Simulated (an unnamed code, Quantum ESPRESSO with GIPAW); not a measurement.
# From a shielding tensor to span, skew and asymmetry: 11B in Boron

A GIPAW calculation (PBEsol, plane-wave PAW, Quantum ESPRESSO with GIPAW in a patched development version; no macroscopic shape term) gives this shielding tensor, in ppm and Cartesian axes, for one B site of Boron (atom 1; 7 B neighbours; site symmetry m):

```
     79.24        0.00        0.00
      0.00       65.81       -6.92
      0.00      -21.68       87.71
```

The cell is the R-3m form of a database entry, atoms relaxed, static and at 0 K.

To turn shieldings into shifts, lines fitted to measured solids are used. 11B: δ = (95.3 − σ) / 1.024, zero at BF3.Et2O, fitted to 5 measured values, from BN, Ca(BH4)2, CaSi2B2O8 and LiBH4, with a scatter of 1.9 ppm r.m.s., with σ taken with the shape term of a sphere (12.7 ppm here). Kinds of site that fitted badly were split off after the misses were seen, so the scatter is that of the points kept.

**Task.** Find the isotropic shielding, the principal values, span and skew, and the reduced anisotropy and asymmetry, and turn them into shifts.

1. The isotropic value is a third of the trace: (79.24 + 65.81 + 87.71) / 3 = 77.6 ppm.

2. Line positions depend to first order on the symmetric part alone, (σ + σᵀ)/2. The antisymmetric part, at most 7.4 ppm here, drops out. Less the isotropic value, the symmetric part is

```
      1.65        0.00        0.00
      0.00      -11.78      -14.30
      0.00      -14.30       10.12
```

3. For this traceless matrix D, let p = tr(D²)/6 = 108.8 and q = det(D)/2 = -267.6. With φ = arccos(q / p^(3/2)) / 3 = 34.55°, the eigenvalues are 2√p cos(φ + 120°·m): 17.2, 1.7 and -18.8. So σ11 = 58.7, σ22 = 79.2 and σ33 = 94.8 ppm.

4. Span Ω = σ33 − σ11 = 36.0 ppm. Skew κ = 3(σ_iso − σ22)/Ω = -0.14.

5. In the Haeberlen order, zz is the value farthest from σ_iso (58.7), yy the nearest (79.2). The reduced anisotropy is σ_zz − σ_iso = -18.8 ppm and η = (σ_yy − σ_xx)/(σ_zz − σ_iso) = 0.82.

6. On the shift scale δ = (95.3 − σ − 12.7) / 1.024: δ_iso = 4.9 ppm, δ11 = 23.3, δ22 = 3.3, δ33 = -11.9 ppm. From the shielding alone, a static powder pattern of a rigid site has its edges at δ11 and δ33 and its peak at δ22; the quadrupolar coupling of this nucleus reshapes it and can swamp it. The line's scatter, 1.9 ppm, is the least error to expect on δ_iso. The slope was fitted to isotropic values, so its use on principal values is an assumption. The sphere's term is a rough estimate taken as isotropic; its anisotropy can move the principal values by a few ppm, most in hexagonal and trigonal cells, where this build's susceptibility is unreliable.

Measured cost of this study's runs, whether or not they are used above (PBEsol, B, 12 atoms, k-mesh 5×5×5, cutoff 55 Ry), all on 4 MPI ranks of Arm Neoverse V2, shared host:

| program | run | wall time |
| --- | --- | --- |
| Quantum ESPRESSO's pw.x | SCF | 15 s |
| Quantum ESPRESSO's gipaw.x | NMR shieldings | 4.1 min |

Each time is that of one step. Some steps read the files of earlier runs, which need not all be listed here.

[Banner, clock, file and message-heading lines were taken out of the pw.x and gipaw.x logs.]

[Logs are printed without paths, hosts, clocks, repeated set-up lines and the standing remarks that a program may print on its own settings, such as how far it seeks lower states.]

[Hosts, paths, dates, database ids (printed as entryN), source tags and the programs' standing remarks are cut or masked in the printed files.]

[This study's Quantum ESPRESSO runs used a patched development version (8.0dev).]
